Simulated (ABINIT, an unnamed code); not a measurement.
# Quasiparticle gap of CaF2 (Fluorite) in ABINIT

Aim: the G0W0 gap of CaF2 (Fluorite) on PBE, step by step.

Method: PBE and many-body steps on it, plane waves, in ABINIT 10.8.3.

## Step 1: Starting point

The structure is cubic, space group Fm-3m (No. 225). The conventional cell has a = 5.462 Å, b = 5.462 Å, c = 5.462 Å, α = 90.00°, β = 90.00°, γ = 90.00°. Ca has 8 F at 2.37 Å nearest. Nearest to F lie 4 Ca at 2.37 Å. Farther neighbours and most contacts between anions are not listed.

The cell and positions come from the Crystallography Open Database and are kept as given unless a step says otherwise.

## Step 2: Ground state

This step: ABINIT 10.8.3; DFT, PBE, plane waves, norm-conserving pseudopotentials.

The ground-state density comes first.

The input, run.abi:

```
acell 3*1.0 Angstrom
rprim 
  -0.000000000000 2.731000000000 2.731000000000
  2.731000000000 0.000000000000 2.731000000000
  2.731000000000 2.731000000000 -0.000000000000
ntypat 2
znucl 20 9
natom 3
typat 1 2 2
xred 
  0.000000000000 0.000000000000 0.000000000000
  0.250000000000 0.250000000000 0.250000000000
  0.750000000000 0.750000000000 0.750000000000
pp_dirpath "pseudos"
pseudos "Ca.upf, F.upf"
ecut 36
ngkpt 6 6 6
nshiftk 1
shiftk 0 0 0
kptopt 1
chksymbreak 0
nband 17
occopt 1
tolvrs 1e-10
nstep 60
prtwf 0
optforces 0
optstress 0
indata_prefix "in"
outdata_prefix "out"
tmpdata_prefix "tmp"
```

Launch:

```bash
> OMP_NUM_THREADS=1 mpirun -n 4 abinit run.abi > log
```

Numbers of over 12 decimals in the logs are rounded to 6 here.

The log of the run:

```text
.Version 10.8.3 of ABINIT. v10.8.2 released Aug 2026.

 Symmetries : space group Fm -3 m (#225); Bravais cF (face-center cubic)
================================================================================
 Values of the parameters that define the memory need of the present run
     intxc =       0    ionmov =       0      iscf =       7    lmnmax =       6
     lnmax =       6     mgfft =      40  mpssoang =       3    mqgrid =    3001
     natom =       3  nloc_mem =       1    nspden =       1   nspinor =       1
    nsppol =       1      nsym =      48    n1xccc =    2501    ntypat =       2
    occopt =       1   xclevel =       2
-    mband =          17        mffmem =           1         mkmem =           4
       mpw =        2858          nfft =       64000          nkpt =          16
================================================================================
  Rough estimation (10% accuracy) of disk space for files :
================================================================================

--------------------------------------------------------------------------------
------------- Echo of variables that govern the present computation ------------
--------------------------------------------------------------------------------
 -outvars: echo values of preprocessed input variables --------
            acell      1.8897261259E+00  1.8897261259E+00  1.8897261259E+00 Bohr

      chksymbreak           0
             ecut      3.60000000E+01 Hartree
-          fftalg         312

              ixc     -101130
              kpt      0.00000000E+00  0.00000000E+00  0.00000000E+00
                       1.66666667E-01  0.00000000E+00  0.00000000E+00
                       3.33333333E-01  0.00000000E+00  0.00000000E+00
                       5.00000000E-01  0.00000000E+00  0.00000000E+00
                       1.66666667E-01  1.66666667E-01  0.00000000E+00
                       3.33333333E-01  1.66666667E-01  0.00000000E+00
                       5.00000000E-01  1.66666667E-01  0.00000000E+00
                      -3.33333333E-01  1.66666667E-01  0.00000000E+00
                      -1.66666667E-01  1.66666667E-01  0.00000000E+00
   [... 5 further rows ...]
                      -3.33333333E-01  3.33333333E-01  1.66666667E-01
                      -3.33333333E-01  5.00000000E-01  1.66666667E-01
         kptrlatt        6    0    0      0    6    0      0    0    6
          kptrlen      4.37911969E+01
P           mkmem           4
            natom           3
            nband          17
            ngfft          40      40      40
             nkpt          16
            nstep          60
             nsym          48
           ntypat           2
              occ      2.000000  2.000000  2.000000  2.000000  2.000000  2.000000
                       2.000000  2.000000  2.000000  2.000000  2.000000  2.000000
                       0.000000  0.000000  0.000000  0.000000  0.000000
        optforces           0
        optstress           0
            prtwf           0
            rprim     -0.0000000000E+00  2.7310000000E+00  2.7310000000E+00
[...]
spgroup         225

           tolvrs      1.00000000E-10

             xred      0.0000000000E+00  0.0000000000E+00  0.0000000000E+00
[...]
znucl       20.00000    9.00000

================================================================================

 chkinp: Checking input parameters for consistency.

================================================================================
== DATASET  1 ==================================================================
-   mpi_nproc: 4, omp_nthreads: 1 (-1 if OMP is not activated)

--- !DatasetInfo
iteration_state: {dtset: 1, }
dimensions: {natom: 3, nkpt: 16, mband: 17, nsppol: 1, nspinor: 1, nspden: 1, mpw: 2858, }
cutoff_energies: {ecut:  36.0, pawecutdg:  -1.0, }
electrons: {nelect:   2.40000000E+01, charge:   0.00000000E+00, occopt:   1.00000000E+00, tsmear:   1.00000000E-02, }

 Real(R)+Recip(G) space primitive vectors, cartesian coordinates (Bohr,Bohr^-1):
 R(1)=  0.0000000  5.1608420  5.1608420  G(1)= -0.0968834  0.0968834  0.0968834
 R(2)=  5.1608420  0.0000000  5.1608420  G(2)=  0.0968834 -0.0968834  0.0968834
 R(3)=  5.1608420  5.1608420  0.0000000  G(3)=  0.0968834  0.0968834 -0.0968834
 Unit cell volume ucvol=  2.7491073E+02 bohr^3
 Angles (23,13,12)=  6.00000000E+01  6.00000000E+01  6.00000000E+01 degrees

 getcut: wavevector=  0.0000  0.0000  0.0000  ngfft=  40  40  40
         ecut(hartree)=     36.000   => boxcut(ratio)=   2.02912

--- Pseudopotential description ------------------------------------------------
- Ca Generated using ONCVPSP code by D. R. Hamann
- 20.00000  10.00000  171031                  znucl, zion, pspdat
12 -101130 2 -1 1766                          pspcod,pspxc,lmax,lloc,mmax
     nproj     2     2     2
  pspatm : epsatm=   12.33471919
         --- l  ekb(1:nproj) -->
[...]
pspatm: atomic psp has been read  and splines computed

- F Generated using ONCVPSP code by D. R. Hamann
-  9.00000   7.00000  171031                  znucl, zion, pspdat
12 -101130 2 -1 832                           pspcod,pspxc,lmax,lloc,mmax
     nproj     2     2     1
  pspatm : epsatm=    4.87625608
         --- l  ekb(1:nproj) -->
[...]
2   -2.441503
 pspatm: atomic psp has been read  and splines computed

   5.30093553E+02                                ecore*ucvol(ha*bohr**3)
--------------------------------------------------------------------------------

_setup2: Arith. and geom. avg. npw (full set) are    2834.199    2834.169

================================================================================

--- !BeginCycle
iteration_state: {dtset: 1, }
solver: {iscf: 7, nstep: 60, nline: 4, wfoptalg: 0, }
tolerances: {tolvrs: 1.00E-10, }

     iter   Etot(hartree)      deltaE(h)  residm     vres2
 ETOT  1  -88.154865761031    -8.815E+01 8.809E-02 2.741E+02
 ETOT  2  -88.178871974641    -2.401E-02 5.204E-02 3.053E+02
 ETOT  3  -88.283308138808    -1.044E-01 4.889E-03 5.949E+00
 ETOT  4  -88.284721903224    -1.414E-03 2.727E-03 1.712E-01
 ETOT  5  -88.284735409524    -1.351E-05 2.334E-03 1.300E-02
 ETOT  6  -88.284736052255    -6.427E-07 5.783E-03 3.836E-04
 ETOT  7  -88.284736062088    -9.832E-09 1.897E-03 4.369E-06
 ETOT  8  -88.284736063206    -1.119E-09 3.032E-03 6.264E-08
 ETOT  9  -88.284736063219    -1.276E-11 6.302E-04 3.478E-09
 ETOT 10  -88.284736063216     3.212E-12 8.414E-04 4.482E-11

 At SCF step   10       vres2   =  4.48E-11 < tolvrs=  1.00E-10 =>converged.

--- !ResultsGS
iteration_state: {dtset: 1, }
comment   : Summary of ground state results
lattice_vectors:
- [ -0.0000000,   5.1608420,   5.1608420, ]
- [  5.1608420,   0.0000000,   5.1608420, ]
- [  5.1608420,   5.1608420,  -0.0000000, ]
lattice_lengths: [   7.29853,    7.29853,    7.29853, ]
lattice_angles: [ 60.000,  60.000,  60.000, ] # degrees, (23, 13, 12)
lattice_volume:   2.7491073E+02
convergence: {deltae:  3.212E-12, res2:  4.482E-11, residm:  8.414E-04, diffor:  0.000E+00, }
etotal    :  -8.82847361E+01
entropy   :   0.00000000E+00
fermie    :   4.44485800E-02
cartesian_stress_tensor: null
pressure_GPa: null
xred      :
- [  0.0000E+00,   0.0000E+00,   0.0000E+00, Ca]
- [  2.5000E-01,   2.5000E-01,   2.5000E-01,  F]
- [  7.5000E-01,   7.5000E-01,   7.5000E-01,  F]
cartesian_forces: null
force_length_stats: {min: null, max: null, mean: null, }

 Integrated electronic density in atomic spheres:
 ------------------------------------------------
 Atom  Sphere_radius  Integrated_density
[...]
2        2.00000          7.07180361
    3        2.00000          7.07180361
================================================================================

 ----iterations are completed or convergence reached----

 Mean square residual over all n,k,spin=   73.289E-07; max=  84.140E-05
 reduced coordinates (array xred) for    3 atoms
       0.000000000000      0.000000000000      0.000000000000
       0.250000000000      0.250000000000      0.250000000000
       0.750000000000      0.750000000000      0.750000000000
 rms dE/dt=  0.0000E+00; max dE/dt=  0.0000E+00; dE/dt below (all hartree)
    1       0.000000000000      0.000000000000      0.000000000000
    2       0.000000000000      0.000000000000      0.000000000000
    3       0.000000000000      0.000000000000      0.000000000000

 cartesian coordinates (angstrom) at end:
    1      0.000000     0.000000     0.000000
    2      1.365500     1.365500     1.365500
    3      4.096500     4.096500     4.096500
 length scales=  1.889726125908  1.889726125908  1.889726125908 bohr
              =  1.000000000000  1.000000000000  1.000000000000 angstroms
 prteigrs : about to open file out_EIG
 Fermi (or HOMO) energy (hartree) =   0.04445   Average Vxc (hartree)=  -0.35627
 Eigenvalues (hartree) for nkpt=  16  k points:
 kpt#   1, nband= 17, wtk=  0.00463, kpt=  0.0000  0.0000  0.0000 (reduced coord)
  -1.27968   -0.68522   -0.65691   -0.57890   -0.57890   -0.57890   -0.03237   -0.03237
  -0.03237    0.03516    0.03516    0.03516    0.31390    0.38217    0.38217    0.45720
   0.45720
 prteigrs : prtvol=0 or 1, do not print more k-points.

--- !EnergyTerms
iteration_state     : {dtset: 1, }
comment             : Components of total free energy in Hartree
kinetic             :  4.57674087367182E+01
hartree             :  2.24567023832731E+01
xc                  : -1.85392509793916E+01
Ewald energy        : -6.00259886384456E+01
psp_core            :  1.92823882838467E+00
local_psp           : -7.79686075591100E+01
non_local_psp       : -1.90323883464443E+00
total_energy        : -8.82847360632157E+01
total_energy_eV     : -2.40235005264065E+03
band_energy         : -8.70401713979713E+00

== END DATASET(S) ==============================================================
================================================================================

 -outvars: echo values of variables after computation  --------
           etotal     -8.8284736063E+01
            nband          17
             nkpt          16
          spgroup         225
 [... the other variables as echoed above ...]

 Calculation completed.
```

Elapsed: 8.9 s, on 4 MPI ranks of Intel Xeon 6975P-C (Granite Rapids), shared host; peak memory 0.33 GiB; 35 s of CPU time.

This step gave:

```
total energy               : -2402.3501 eV
gap                        : 7.332 eV
k of the valence top       : 0.5, 0.5, 0
k of the conduction bottom : 0, 0, 0
least direct gap           : 7.585 eV
```

The gap is indirect, with the least direct gap 0.25 eV higher.

## Step 3: Bands along the symmetry lines

The cheap functional maps the bands first; the places of the edges decide which points the dearer methods must see.

The input, run.abi:

```
acell 3*1.0 Angstrom
rprim 
  -0.000000000000 2.731000000000 2.731000000000
  2.731000000000 0.000000000000 2.731000000000
  2.731000000000 2.731000000000 -0.000000000000
ntypat 2
znucl 20 9
natom 3
typat 1 2 2
xred 
  0.000000000000 0.000000000000 0.000000000000
  0.250000000000 0.250000000000 0.250000000000
  0.750000000000 0.750000000000 0.750000000000
pp_dirpath "pseudos"
pseudos "Ca.upf, F.upf"
ecut 36
iscf -2
irdden 1
kptopt 0
nkpt 50
kpt 
  0.00000000 0.00000000 0.00000000
  0.06250000 0.00000000 0.06250000
  0.12500000 0.00000000 0.12500000
  0.18750000 0.00000000 0.18750000
  0.25000000 0.00000000 0.25000000
  0.31250000 0.00000000 0.31250000
  0.37500000 0.00000000 0.37500000
  0.43750000 0.00000000 0.43750000
  0.50000000 0.00000000 0.50000000
  0.51562500 0.03125000 0.51562500
  0.53125000 0.06250000 0.53125000
  0.54687500 0.09375000 0.54687500
  0.56250000 0.12500000 0.56250000
  0.57812500 0.15625000 0.57812500
  0.59375000 0.18750000 0.59375000
  0.60937500 0.21875000 0.60937500
  0.62500000 0.25000000 0.62500000
  0.37500000 0.37500000 0.75000000
  0.32812500 0.32812500 0.65625000
  0.28125000 0.28125000 0.56250000
  0.23437500 0.23437500 0.46875000
  0.18750000 0.18750000 0.37500000
  0.14062500 0.14062500 0.28125000
  0.09375000 0.09375000 0.18750000
  0.04687500 0.04687500 0.09375000
  0.00000000 0.00000000 0.00000000
  0.06250000 0.06250000 0.06250000
  0.12500000 0.12500000 0.12500000
  0.18750000 0.18750000 0.18750000
  0.25000000 0.25000000 0.25000000
  0.31250000 0.31250000 0.31250000
  0.37500000 0.37500000 0.37500000
  0.43750000 0.43750000 0.43750000
  0.50000000 0.50000000 0.50000000
  0.50000000 0.46875000 0.53125000
  0.50000000 0.43750000 0.56250000
  0.50000000 0.40625000 0.59375000
  0.50000000 0.37500000 0.62500000
  0.50000000 0.34375000 0.65625000
  0.50000000 0.31250000 0.68750000
  0.50000000 0.28125000 0.71875000
  0.50000000 0.25000000 0.75000000
  0.50000000 0.21875000 0.71875000
  0.50000000 0.18750000 0.68750000
  0.50000000 0.15625000 0.65625000
  0.50000000 0.12500000 0.62500000
  0.50000000 0.09375000 0.59375000
  0.50000000 0.06250000 0.56250000
  0.50000000 0.03125000 0.53125000
  0.50000000 0.00000000 0.50000000
istwfk *1
nband 19
nbdbuf 2
tolwfr 1e-08
nstep 40
prtwf 0
prtvol 0
indata_prefix "in"
outdata_prefix "out"
tmpdata_prefix "tmp"
```

The log of the run:

```text
.Version 10.8.3 of ABINIT. v10.8.2 released Aug 2026.

 Symmetries : space group Fm -3 m (#225); Bravais cF (face-center cubic)
[... echo of the input left out ...]
== DATASET  1 ==================================================================
-   mpi_nproc: 4, omp_nthreads: 1 (-1 if OMP is not activated)

--- !DatasetInfo
iteration_state: {dtset: 1, }
dimensions: {natom: 3, nkpt: 50, mband: 19, nsppol: 1, nspinor: 1, nspden: 1, mpw: 2874, }
cutoff_energies: {ecut:  36.0, pawecutdg:  -1.0, }
electrons: {nelect:   2.40000000E+01, charge:   0.00000000E+00, occopt:   1.00000000E+00, tsmear:   1.00000000E-02, }

 Real(R)+Recip(G) space primitive vectors, cartesian coordinates (Bohr,Bohr^-1):
 R(1)=  0.0000000  5.1608420  5.1608420  G(1)= -0.0968834  0.0968834  0.0968834
 R(2)=  5.1608420  0.0000000  5.1608420  G(2)=  0.0968834 -0.0968834  0.0968834
 R(3)=  5.1608420  5.1608420  0.0000000  G(3)=  0.0968834  0.0968834 -0.0968834
 Unit cell volume ucvol=  2.7491073E+02 bohr^3
 Angles (23,13,12)=  6.00000000E+01  6.00000000E+01  6.00000000E+01 degrees

 getcut: wavevector=  0.0000  0.0000  0.0000  ngfft=  40  40  40
         ecut(hartree)=     36.000   => boxcut(ratio)=   2.02912

--- Pseudopotential description ------------------------------------------------
- Ca Generated using ONCVPSP code by D. R. Hamann
- 20.00000  10.00000  171031                  znucl, zion, pspdat
12 -101130 2 -1 1766                          pspcod,pspxc,lmax,lloc,mmax
     nproj     2     2     2
  pspatm : epsatm=   12.33471919
         --- l  ekb(1:nproj) -->
             0   10.063789    0.972391
             1    3.049878    0.471799
             2   -3.406671   -1.078890
 pspatm: atomic psp has been read  and splines computed

- F Generated using ONCVPSP code by D. R. Hamann
-  9.00000   7.00000  171031                  znucl, zion, pspdat
12 -101130 2 -1 832                           pspcod,pspxc,lmax,lloc,mmax
     nproj     2     2     1
  pspatm : epsatm=    4.87625608
         --- l  ekb(1:nproj) -->
[...]
2   -2.441503
 pspatm: atomic psp has been read  and splines computed

--------------------------------------------------------------------------------

================================================================================
 prteigrs : about to open file out_EIG
 Non-SCF case, kpt    1 (  0.00000  0.00000  0.00000), residuals and eigenvalues=
  1.90E-09  6.74E-09  7.42E-09  1.22E-09  2.24E-09  4.17E-09  2.64E-09  3.02E-09
  2.39E-09  3.12E-09  6.04E-09  6.53E-09  9.95E-10  5.94E-09  8.03E-09  9.79E-09
[...]
-1.2797E+00 -6.8522E-01 -6.5691E-01 -5.7890E-01 -5.7890E-01 -5.7890E-01
 -3.2367E-02 -3.2367E-02 -3.2367E-02  3.5160E-02  3.5160E-02  3.5160E-02
  3.1390E-01  3.8217E-01  3.8217E-01  4.5720E-01  4.5720E-01  4.5720E-01
  6.6866E-01
 Non-SCF case, kpt    2 (  0.06250  0.00000  0.06250), residuals and eigenvalues=
  7.73E-09  6.58E-09  4.58E-09  1.60E-09  7.62E-09  2.50E-09  1.93E-09  3.07E-09
[...]
6.6486E-01
 Non-SCF case, kpt    3 (  0.12500  0.00000  0.12500), residuals and eigenvalues=
[...]
6.5618E-01
[...]
Non-SCF case, kpt   49 (  0.50000  0.03125  0.53125), residuals and eigenvalues=
[...]
5.8984E-01
 Non-SCF case, kpt   50 (  0.50000  0.00000  0.50000), residuals and eigenvalues=
[...]
-5.4144E-02 -1.5724E-02 -1.5724E-02  3.1282E-02  3.1282E-02  4.4449E-02
  3.4376E-01  3.9508E-01  4.1553E-01  4.4421E-01  4.4421E-01  5.3467E-01
  5.9030E-01

--- !ResultsGS
iteration_state: {dtset: 1, }
comment   : Summary of ground state results
lattice_vectors:
- [ -0.0000000,   5.1608420,   5.1608420, ]
- [  5.1608420,   0.0000000,   5.1608420, ]
- [  5.1608420,   5.1608420,  -0.0000000, ]
lattice_lengths: [   7.29853,    7.29853,    7.29853, ]
lattice_angles: [ 60.000,  60.000,  60.000, ] # degrees, (23, 13, 12)
lattice_volume:   2.7491073E+02
convergence: {deltae:  0.000E+00, res2:  0.000E+00, residm:  9.965E-09, diffor:  0.000E+00, }
etotal    :  -8.82847361E+01
entropy   :   0.00000000E+00
fermie    :   4.44485800E-02
cartesian_stress_tensor: null
pressure_GPa: null
xred      :
- [  0.0000E+00,   0.0000E+00,   0.0000E+00, Ca]
- [  2.5000E-01,   2.5000E-01,   2.5000E-01,  F]
- [  7.5000E-01,   7.5000E-01,   7.5000E-01,  F]
cartesian_forces: null
force_length_stats: {min: null, max: null, mean: null, }

 Integrated electronic density in atomic spheres:
 ------------------------------------------------
 Atom  Sphere_radius  Integrated_density
[...]
================================================================================

 ----iterations are completed or convergence reached----

 Mean square residual over all n,k,spin=   51.124E-10; max=  99.648E-10
 reduced coordinates (array xred) for    3 atoms
[...]
cartesian coordinates (angstrom) at end:
    1      0.000000     0.000000     0.000000
    2      1.365500     1.365500     1.365500
    3      4.096500     4.096500     4.096500
 length scales=  1.889726125908  1.889726125908  1.889726125908 bohr
              =  1.000000000000  1.000000000000  1.000000000000 angstroms
 prteigrs : about to open file out_EIG
 Eigenvalues (hartree) for nkpt=  50  k points:
 kpt#   1, nband= 19, wtk=  1.00000, kpt=  0.0000  0.0000  0.0000 (reduced coord)
[...]
kpt#   2, nband= 19, wtk=  1.00000, kpt=  0.0625  0.0000  0.0625 (reduced coord)
[...]
kpt#   3, nband= 19, wtk=  1.00000, kpt=  0.1250  0.0000  0.1250 (reduced coord)
[...]
kpt#  49, nband= 19, wtk=  1.00000, kpt=  0.5000  0.0313  0.5313 (reduced coord)
[...]
0.44424    0.53686    0.58984
 kpt#  50, nband= 19, wtk=  1.00000, kpt=  0.5000  0.0000  0.5000 (reduced coord)
  -1.27807   -0.69775   -0.66805   -0.58268   -0.58268   -0.55409   -0.05414   -0.01572
  -0.01572    0.03128    0.03128    0.04445    0.34376    0.39508    0.41553    0.44421
   0.44421    0.53467    0.59030

== END DATASET(S) ==============================================================
================================================================================

 -outvars: echo values of variables after computation  --------
            nband          19
             nkpt          50
          spgroup         225
 [... the other variables as echoed above ...]

 Calculation completed.
```

Run time: 12 s. Hardware: 4 MPI ranks; peak memory 0.32 GiB; 49 s of CPU time.

This step gave:

- gap: 7.332 eV
- k of the valence top: 0.5, 0, 0.5
- k of the conduction bottom: 0, 0, 0
- least direct gap: 7.585 eV

The gap is 7.332 eV, as in the run before at this level.

The electronic bands at the labelled points (eV, zero at the top of the highest filled band):

```csv
point,band 9,band 10,band 11,band 12,band 13,band 14,band 15,band 16
Γ,-2.09,-0.25,-0.25,-0.25,7.33,9.19,9.19,11.23
halfway,-1.60,-1.13,-0.25,-0.25,8.63,9.51,9.61,10.51
X,-1.64,-0.36,-0.36,0.00,8.14,9.54,10.10,10.88
halfway,-1.60,-0.43,-0.38,-0.02,8.22,9.59,10.02,10.67
U,-1.49,-0.64,-0.44,-0.10,8.40,9.73,9.83,10.36
jump to K,-1.49,-0.64,-0.44,-0.10,8.40,9.73,9.83,10.36
halfway,-1.33,-1.17,-0.80,-0.22,8.82,9.29,9.58,10.57
Γ,-2.09,-0.25,-0.25,-0.25,7.33,9.19,9.19,11.23
halfway,-1.67,-0.81,-0.50,-0.50,8.63,9.30,9.30,10.85
L,-1.28,-1.23,-0.83,-0.83,9.40,9.40,9.77,10.77
halfway,-1.26,-0.96,-0.49,-0.42,8.75,9.58,9.88,10.33
W,-1.03,-1.03,-0.27,-0.09,8.47,9.76,9.95,9.95
halfway,-1.47,-0.56,-0.32,-0.04,8.29,9.64,9.95,10.48
X,-1.64,-0.36,-0.36,0.00,8.14,9.54,10.10,10.88
```

(Part 1 of 2 ends here.)

[Paths, hosts, dates, memory and timing lines, banners, echoed tables and standing remarks are left out of the program output.]

[Logs are printed without paths, hosts, clocks, repeated set-up lines and the standing remarks that a program may print on its own settings, such as how far it seeks lower states.]

[Runs of the session that timed out or met a known fault of the program may be left out.]

[Hosts, paths, dates, database ids (printed as entryN), source tags and the programs' standing remarks are cut or masked in the printed files.]

[G0W0 gaps are taken among the corrected bands and points alone; a level outside them can change the order at an edge.]

[Where the unnamed code stands beside ABINIT at settings called matched, ABINIT's density can come from a denser mesh and the files from another edition; pairs whose starting gaps differed by over 0.03 eV were left out, so agreement reads better than it is.]
